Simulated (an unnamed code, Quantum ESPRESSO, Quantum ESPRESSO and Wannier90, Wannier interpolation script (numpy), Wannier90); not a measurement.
# CaCd: intrinsic spin Hall effect

Aim: the intrinsic spin Hall conductivity of CaCd and its change with filling.

Main program and level: Quantum ESPRESSO and Wannier90; PBE, plane waves, spinors with spin–orbit coupling; Wannier interpolation.

## Step 1: Starting point

It takes space group Pm-3m (No. 221, cubic). The conventional cell has a = 3.809 Å, b = 3.809 Å, c = 3.809 Å, α = 90.00°, β = 90.00°, γ = 90.00°. Ca has 8 Cd at 3.30 Å nearest. Nearest to Cd lie 8 Ca at 3.30 Å. Farther neighbours are not listed.

Structure file:

```cif
data_structure
_symmetry_space_group_name_H-M 'P 1'
_symmetry_Int_Tables_number 1
_cell_length_a 3.8093
_cell_length_b 3.8093
_cell_length_c 3.8093
_cell_angle_alpha 90.000
_cell_angle_beta 90.000
_cell_angle_gamma 90.000
_cell_volume 55.27
loop_
_atom_site_label
_atom_site_type_symbol
_atom_site_fract_x
_atom_site_fract_y
_atom_site_fract_z
_atom_site_occupancy
Ca1 Ca 0.00000 0.00000 0.00000 1
Cd2 Cd 0.50000 0.50000 0.50000 1
```

The cell is taken from the Materials Project. The cell comes from a database of computed structures and need not be a phase that has been made.

## Step 2: SCF on spinors

Without spin–orbit coupling the spin Hall conductivity of a non-magnetic crystal vanishes, so the run uses two-component states. It also sets the energy scale for the windows of the Wannier step.

File scf.in:

```
&control
  calculation = 'scf', prefix = 'w', outdir = './tmp', pseudo_dir = './pseudo'
/
&system
  ibrav = 0, nat = 2, ntyp = 2
  ecutwfc = 87
  occupations = 'smearing', smearing = 'fd', degauss = 0.003675
  nbnd = 55
  noncolin = .true., lspinorb = .true.
/
&electrons
  conv_thr = 1e-09, mixing_beta = 0.4, mixing_mode = 'plain', electron_maxstep = 100
/
CELL_PARAMETERS angstrom
 3.80926031 0.00000000 0.00000000
 0.00000000 3.80926031 0.00000000
 0.00000000 0.00000000 3.80926031
ATOMIC_SPECIES
 Ca 1.0 Ca.upf
 Cd 1.0 Cd.upf
ATOMIC_POSITIONS crystal
 Ca 0.00000000 0.00000000 0.00000000
 Cd 0.50000000 0.50000000 0.50000000
K_POINTS automatic
 6 6 6 0 0 0
```

Command:

```
$ OMP_NUM_THREADS=1 mpirun -n 4 pw.x -nk 4 -in scf.in > scf.out
```

Output:

```text
[excerpt: banner, timings and solver notes left out]
Program PWSCF v.7.5 starts
     bravais-lattice index     =            0
     lattice parameter (alat)  =       7.1985  a.u.
     unit-cell volume          =     373.0084 (a.u.)^3
     number of atoms/cell      =            2
     number of atomic types    =            2
     number of electrons       =        30.00
     number of Kohn-Sham states=           55
     kinetic-energy cutoff     =      87.0000  Ry
     charge density cutoff     =     348.0000  Ry
     scf convergence threshold =      1.0E-09
     mixing beta               =       0.4000
     number of iterations used =            8  plain     mixing
     Exchange-correlation= PBE
                           (   1   4   3   4   0   0   0)
     Non magnetic calculation with spin-orbit
     celldm(1)=   7.198459  celldm(2)=   0.000000  celldm(3)=   0.000000
     celldm(4)=   0.000000  celldm(5)=   0.000000  celldm(6)=   0.000000
     crystal axes: (cart. coord. in units of alat)
               a(1) = (   1.000000   0.000000   0.000000 )
               a(2) = (   0.000000   1.000000   0.000000 )
               a(3) = (   0.000000   0.000000   1.000000 )
     reciprocal axes: (cart. coord. in units 2 pi/alat)
               b(1) = (  1.000000  0.000000  0.000000 )
               b(2) = (  0.000000  1.000000  0.000000 )
               b(3) = (  0.000000  0.000000  1.000000 )
     PseudoPot. # 1 for Ca read from file:
     ./pseudo/Ca.upf
     Pseudo is Norm-conserving + core correction, Zval = 10.0
     Generated using ONCVPSP code by D. R. Hamann
     PseudoPot. # 2 for Cd read from file:
     ./pseudo/Cd.upf
     Pseudo is Norm-conserving + core correction, Zval = 20.0
     Generated using ONCVPSP code by D. R. Hamann
     atomic species   valence    mass     pseudopotential
     Ca               10.00     1.00000     Ca( 1.00)
     Cd               20.00     1.00000     Cd( 1.00)
     48 Sym. Ops., with inversion, found
   Cartesian axes
     site n.     atom                  positions (alat units)
         1        Ca     tau(   1) = (   0.0000000   0.0000000   0.0000000  )
         2        Cd     tau(   2) = (   0.5000000   0.5000000   0.5000000  )
     number of k points=    20  Fermi-Dirac smearing, width (Ry)=  0.0037
                       cart. coord. in units 2pi/alat
        k(    1) = (   0.0000000   0.0000000   0.0000000), wk =   0.0046296
        k(    2) = (   0.0000000   0.0000000   0.1666667), wk =   0.0277778
[... cut ...]
   -31.7432 -31.7432 -13.0497 -13.0497 -12.6832 -12.6832 -12.6645 -12.6645
     0.6674   0.6674   0.6791   0.6791   1.2665   1.2665   1.4195   1.4195
     1.4619   1.4619   7.1996   7.1996   8.8730   8.8730   9.6282   9.6282
    11.9797  11.9797  12.5580  12.5580  12.6554  12.6554  13.5106  13.5106
    14.7354  14.7354  16.2341  16.2341  16.8643  16.8643  17.0012  17.0012
    18.2534  18.2534  19.7437  19.7437  25.6521  25.6521  26.2830
          k = 0.3333-0.5000-0.5000 (  5092 PWs)   bands (ev):
   -93.0461 -93.0461 -58.1353 -58.1353 -52.3062 -52.3062 -52.3060 -52.3060
   -31.7416 -31.7416 -13.0558 -13.0558 -12.6900 -12.6900 -12.6708 -12.6708
     0.6715   0.6715   0.6744   0.6744   1.2544   1.2544   1.4401   1.4401
     1.4898   1.4898   7.8469   7.8469   9.0041   9.0041   9.1340   9.1340
    11.4110  11.4110  12.4782  12.4782  13.5673  13.5673  13.5681  13.5681
    14.5873  14.5873  15.2564  15.2564  17.0358  17.0358  17.5789  17.5789
    17.6555  17.6555  18.2265  18.2265  27.2986  27.3085  27.3099
          k =-0.5000-0.5000-0.5000 (  5040 PWs)   bands (ev):
   -93.0458 -93.0458 -58.1352 -58.1352 -52.3060 -52.3060 -52.3060 -52.3060
   -31.7399 -31.7399 -13.0617 -13.0617 -12.6873 -12.6873 -12.6873 -12.6873
     0.6758   0.6758   0.6758   0.6758   1.2464   1.2464   1.4920   1.4920
     1.4920   1.4920   8.8943   8.8943   9.0886   9.0886   9.0886   9.0886
     9.6293   9.6293  13.8468  13.8468  13.8590  13.8590  13.8590  13.8590
    14.6042  14.6042  14.6042  14.6042  16.9165  16.9165  16.9716  16.9716
    17.0683  17.0683  17.0683  17.0683  30.1761  30.1763  30.4670
     the Fermi energy is     9.5813 ev
!    total energy              =    -428.08016466 Ry
     estimated scf accuracy    <          1.3E-10 Ry
     smearing contrib. (-TS)   =      -0.00161331 Ry
     internal energy E=F+TS    =    -428.07855135 Ry
     The total energy is F=E-TS. E is the sum of the following terms:
     one-electron contribution =    -257.71993983 Ry
     hartree contribution      =     134.37729193 Ry
     xc contribution           =     -63.09763134 Ry
     ewald contribution        =    -241.63827211 Ry
     convergence has been achieved in  10 iterations
     XML data file, charge density, pseudopotentials, collected wavefunctions
     Called by init_run:
     Called by electrons:
     Called by c_bands:
     Called by *egterg:
     Called by h_psi:
                                        0.00s GPU  (     236 calls)
     General routines
     Parallel routines
=------------------------------------------------------------------------------=
   JOB DONE.
=------------------------------------------------------------------------------=
=------------------------------------------------------------------------------=
   JOB DONE.
=------------------------------------------------------------------------------=
```

The job ended after 47 s (4 MPI ranks of Arm Neoverse V2, shared host).

Numbers from this step:

| Quantity | Value |
| --- | --- |
| Fermi energy | 9.581 eV |

The run, held to time reversal, converged; its Fermi energy lies at 9.58 eV on this program's zero.

## Step 3: Reference path

A path that lies mostly off the mesh serves as the test of the interpolation.

File bands.in:

```
&control
  calculation = 'bands', prefix = 'w', outdir = './tmp', pseudo_dir = './pseudo', verbosity = 'low'
/
&system
  ibrav = 0, nat = 2, ntyp = 2
  ecutwfc = 87
  occupations = 'smearing', smearing = 'fd', degauss = 0.003675
  nbnd = 55
  noncolin = .true., lspinorb = .true.
/
&electrons
  conv_thr = 1e-09, mixing_beta = 0.4, mixing_mode = 'plain', electron_maxstep = 100, diago_full_acc = .true.
/
CELL_PARAMETERS angstrom
 3.80926031 0.00000000 0.00000000
 0.00000000 3.80926031 0.00000000
 0.00000000 0.00000000 3.80926031
ATOMIC_SPECIES
 Ca 1.0 Ca.upf
 Cd 1.0 Cd.upf
ATOMIC_POSITIONS crystal
 Ca 0.00000000 0.00000000 0.00000000
 Cd 0.50000000 0.50000000 0.50000000
K_POINTS crystal_b
6
 0.00000000 0.00000000 0.00000000 10
 0.00000000 0.50000000 0.00000000 10
 0.50000000 0.50000000 0.00000000 10
 0.00000000 0.00000000 0.00000000 10
 0.50000000 0.50000000 0.50000000 10
 0.00000000 0.50000000 0.00000000 10
```

Command:

```
$ OMP_NUM_THREADS=1 mpirun -n 4 pw.x -nk 4 -in bands.in > bands.out
```

Output:

```text
[excerpt: banner, timings and solver notes left out]
[banner, memory and clock lines left out]
     bravais-lattice index     =            0
     lattice parameter (alat)  =       7.1985  a.u.
     unit-cell volume          =     373.0084 (a.u.)^3
     number of atoms/cell      =            2
     number of atomic types    =            2
     number of electrons       =        30.00
     number of Kohn-Sham states=           55
     kinetic-energy cutoff     =      87.0000  Ry
     charge density cutoff     =     348.0000  Ry
     Exchange-correlation= PBE
[...]
-93.0464 -93.0464 -58.1352 -58.1352 -52.3060 -52.3060 -52.3053 -52.3053
   -31.7532 -31.7532 -13.0213 -13.0213 -12.6667 -12.6667 -12.5951 -12.5951
     0.6466   0.6466   0.6969   0.6969   1.2998   1.2998   1.3843   1.3843
     1.3959   1.3959   5.7032   5.7032   6.9296   6.9296  11.3716  11.3716
    11.8717  11.8717  11.9586  11.9586  13.8467  13.8467  14.5290  14.5290
    17.9012  17.9012  18.2385  18.2385  18.5268  18.5268  18.8637  18.8637
    19.1171  19.1171  19.1901  19.1901  20.2916  20.2916  22.6695
     XML data file, pseudopotentials, collected wavefunctions
                                        0.00s GPU  (     622 calls)
                                        0.00s GPU  (     622 calls)
```

Elapsed: 1.9 min, on 4 MPI ranks; 7.8 min of CPU time.

## Step 4: States on the Wannier mesh

This interface needs every point of a uniform mesh, without symmetry, and many empty states for the outer window.

File nscf.in:

```
&control
  calculation = 'nscf', prefix = 'w', outdir = './tmp', pseudo_dir = './pseudo', verbosity = 'low'
/
&system
  ibrav = 0, nat = 2, ntyp = 2
  ecutwfc = 87
  occupations = 'smearing', smearing = 'fd', degauss = 0.003675
  nbnd = 90
  noncolin = .true., lspinorb = .true.
  nosym = .true., noinv = .true.
/
&electrons
  conv_thr = 1e-09, mixing_beta = 0.4, mixing_mode = 'plain', electron_maxstep = 100, diago_full_acc = .true.
/
CELL_PARAMETERS angstrom
 3.80926031 0.00000000 0.00000000
 0.00000000 3.80926031 0.00000000
 0.00000000 0.00000000 3.80926031
ATOMIC_SPECIES
 Ca 1.0 Ca.upf
 Cd 1.0 Cd.upf
ATOMIC_POSITIONS crystal
 Ca 0.00000000 0.00000000 0.00000000
 Cd 0.50000000 0.50000000 0.50000000
K_POINTS crystal
64
 0.0000000000 0.0000000000 0.0000000000 0.01562500
 0.0000000000 0.0000000000 0.2500000000 0.01562500
 0.0000000000 0.0000000000 0.5000000000 0.01562500
 ... (the rest of the uniform mesh)
```

Command:

```
$ OMP_NUM_THREADS=1 mpirun -n 4 pw.x -nk 4 -in nscf.in > nscf.out
```

Output:

```text
[excerpt: banner, timings and solver notes left out]
[banner, memory and clock lines left out]
     bravais-lattice index     =            0
     lattice parameter (alat)  =       7.1985  a.u.
     unit-cell volume          =     373.0084 (a.u.)^3
     number of atoms/cell      =            2
     number of atomic types    =            2
     number of electrons       =        30.00
     number of Kohn-Sham states=           90
     kinetic-energy cutoff     =      87.0000  Ry
     charge density cutoff     =     348.0000  Ry
[...]
24.9114  24.9114  26.4966  26.4966  27.9540  27.9540  28.0176  28.0176
    28.6247  28.6247  28.7017  28.7017  29.7569  29.7569  32.2014  32.2014
    33.8274  33.8274  33.8583  33.8583  36.3535  36.3535  36.4097  36.4097
    38.1988  38.1988  38.3653  38.3653  38.4953  38.4953  39.0886  39.0886
    39.0917  39.0917
     the Fermi energy is     9.9120 ev
     (compare with:     9.5813 eV, computed in scf)
     XML data file, pseudopotentials, collected wavefunctions
                                        0.00s GPU  (     809 calls)
                                        0.00s GPU  (     809 calls)
```

The job ended after 4.4 min (4 MPI ranks; 18 min of CPU time).

## Step 5: Overlaps, projections and spin matrices

Overlaps between neighbouring points give spreads and the position operator; the spin matrices serve the spin current.

File pw2wan.in:

```
&inputpp
  outdir = './tmp', prefix = 'w', seedname = 'w'
  write_mmn = .true., write_amn = .true., write_spn = .true., spn_formatted = .true.
/
```

Command:

```
$ OMP_NUM_THREADS=1 mpirun -n 4 pw2wannier90.x -in pw2wan.in > pw2wannier90.out
```

Output:

```text
[excerpt: banner, timings and solver notes left out]
[banner, memory and clock lines left out]
     Reading nscf_save data
     ./tmp/w.save/
     IMPORTANT: XC functional enforced from input :
     Exchange-correlation= PBE
                           (   1   4   3   4   0   0   0)
     Any further DFT definition will be discarded
     Please, verify this is what you really want
     Reading collected, re-writing distributed wavefunctions
      Spin CASE ( non-collinear )
  Wannier mode is: standalone
  -----------------
  *** Reading nnkp
  -----------------
[...]
0.000000    0.000000    0.000000  1  1  1    1.000000
[... cut ...]
  *** Compute  A projections
  Number of local k points =       64
  AMN calculated
  ---------------
  *** Compute  M
  ---------------
  Number of local k points =       64
  MMN calculated
  ------------------
  *** Compute  Spin
  ------------------
  Number of local k points =       64
  SPIN calculated
  *** Orbital terms are not computed
  *** SHC terms are not computed
  ----------------
  *** Write bands
  ----------------
  *** Plot info is not printed
  *** Parity info is not printed
  ------------
  *** Stop pp
  ------------
     Internal routines:
     Internal routines:
```

It took 40 s on 4 MPI ranks; 2.6 min of CPU time.

## Step 6: Wannier90

The subspace is chosen for smoothness across the zone with the frozen states kept; with no localisation steps the functions are the projections of the trial orbitals on that subspace.

File w.win:

```
num_wann = 36
num_bands = 74
exclude_bands = 1-16
dis_win_max = 37.52
dis_froz_max = 12.58
dis_num_iter = 40
dis_conv_tol = 1e-7
dis_mix_ratio = 0.8
num_iter = 0
conv_tol = 1e-6
conv_window = 4
num_print_cycles = 50
guiding_centres = true
spinors = true
spn_formatted = true
write_u_matrices = true
begin projections
f=0.000000,0.000000,0.000000:s;p;d
f=0.500000,0.500000,0.500000:s;p;d
end projections
begin unit_cell_cart
ang
 3.80926031 0.00000000 0.00000000
 0.00000000 3.80926031 0.00000000
 0.00000000 0.00000000 3.80926031
end unit_cell_cart
begin atoms_frac
Ca 0.00000000 0.00000000 0.00000000
Cd 0.50000000 0.50000000 0.50000000
end atoms_frac
mp_grid = 4 4 4
begin kpoints
 0.0000000000 0.0000000000 0.0000000000
 0.0000000000 0.0000000000 0.2500000000
 0.0000000000 0.0000000000 0.5000000000
 ... (the rest of the uniform mesh)
end kpoints
```

Command:

```
$ OMP_NUM_THREADS=1 mpirun -n 4 wannier90.x w > wannier90.out
```

Output:

```text
[excerpt: banners, tables of k-points and intermediate centres left out]
                                    SYSTEM
                                    ------
                              Lattice Vectors (Ang)
                    a_1     3.809260   0.000000   0.000000
                    a_2     0.000000   3.809260   0.000000
                    a_3     0.000000   0.000000   3.809260
                   Unit Cell Volume:      55.27414  (Ang^3)
                        Reciprocal-Space Vectors (Ang^-1)
                    b_1     1.649450   0.000000   0.000000
                    b_2     0.000000   1.649450   0.000000
                    b_3     0.000000   0.000000   1.649450
 *----------------------------------------------------------------------------*
 |   Site       Fractional Coordinate          Cartesian Coordinate (Ang)     |
 +----------------------------------------------------------------------------+
 | ca   1   0.00000   0.00000   0.00000   |    0.00000   0.00000   0.00000    |
 | cd   1   0.50000   0.50000   0.50000   |    1.90463   1.90463   1.90463    |
 *----------------------------------------------------------------------------*
                                ------------
                                K-POINT GRID
[... cut ...]
  WF centre and spread   18  ( -0.000000,  0.000000, -0.000000 )     1.36868281
  WF centre and spread   19  (  1.904630,  1.904630,  1.904630 )     1.91552173
  WF centre and spread   20  (  1.904630,  1.904630,  1.904630 )     1.91552173
  WF centre and spread   21  (  1.904630,  1.904630,  1.904630 )     2.14824082
  WF centre and spread   22  (  1.904630,  1.904630,  1.904630 )     2.14824082
  WF centre and spread   23  (  1.904630,  1.904630,  1.904630 )     2.14824110
  WF centre and spread   24  (  1.904630,  1.904630,  1.904630 )     2.14824110
  WF centre and spread   25  (  1.904630,  1.904630,  1.904630 )     2.14824110
  WF centre and spread   26  (  1.904630,  1.904630,  1.904630 )     2.14824110
  WF centre and spread   27  (  1.904630,  1.904630,  1.904630 )     0.59901664
  WF centre and spread   28  (  1.904630,  1.904630,  1.904630 )     0.59901664
  WF centre and spread   29  (  1.904630,  1.904630,  1.904630 )     0.65382221
  WF centre and spread   30  (  1.904630,  1.904630,  1.904630 )     0.65382221
  WF centre and spread   31  (  1.904630,  1.904630,  1.904630 )     0.65382221
  WF centre and spread   32  (  1.904630,  1.904630,  1.904630 )     0.65382221
  WF centre and spread   33  (  1.904630,  1.904630,  1.904630 )     0.59901664
  WF centre and spread   34  (  1.904630,  1.904630,  1.904630 )     0.59901664
  WF centre and spread   35  (  1.904630,  1.904630,  1.904630 )     0.65382222
  WF centre and spread   36  (  1.904630,  1.904630,  1.904630 )     0.65382222
  Sum of centres and spreads ( 34.283343, 34.283343, 34.283343 )    60.99228043
         Spreads (Ang^2)       Omega I      =    35.129622507
        ================       Omega D      =     0.000063208
                               Omega OD     =    25.862594717
    Final Spread (Ang^2)       Omega Total  =    60.992280432
 Writing checkpoint file w.chk... done
 *---------------------------------------------------------------------------*
 |                               PLOTTING                                    |
 *---------------------------------------------------------------------------*
 *===========================================================================*
 *===========================================================================*
 All done: wannier90 exiting
```

Hardware: 4 MPI ranks.

Wannier90's subspace iteration was stopped at its cap, which is common practice; the check of the interpolation is the first test of the model.

This step gave:

* gauge-invariant spread: 35.13 Å²
* diagonal spread: 6.32e-5 Å²
* off-diagonal spread: 25.86 Å²
* total spread: 60.99 Å²

(Part 1 of 3 ends here.)

[Logs and program files are shortened in this print: banners, set-up blocks, solver, clock and traceback lines can be left out without a mark of their own.]

[Logs are printed without paths, hosts, clocks, repeated set-up lines and the standing remarks that a program may print on its own settings, such as how far it seeks lower states.]

[Hosts, paths, dates, database ids (printed as entryN), source tags and the programs' standing remarks are cut or masked in the printed files.]

[Where a cell is said to come from a database of computed structures, the database is the Materials Project.]

[Lattice constants of own cells that a recipe calls measured were typed without a cited source.]
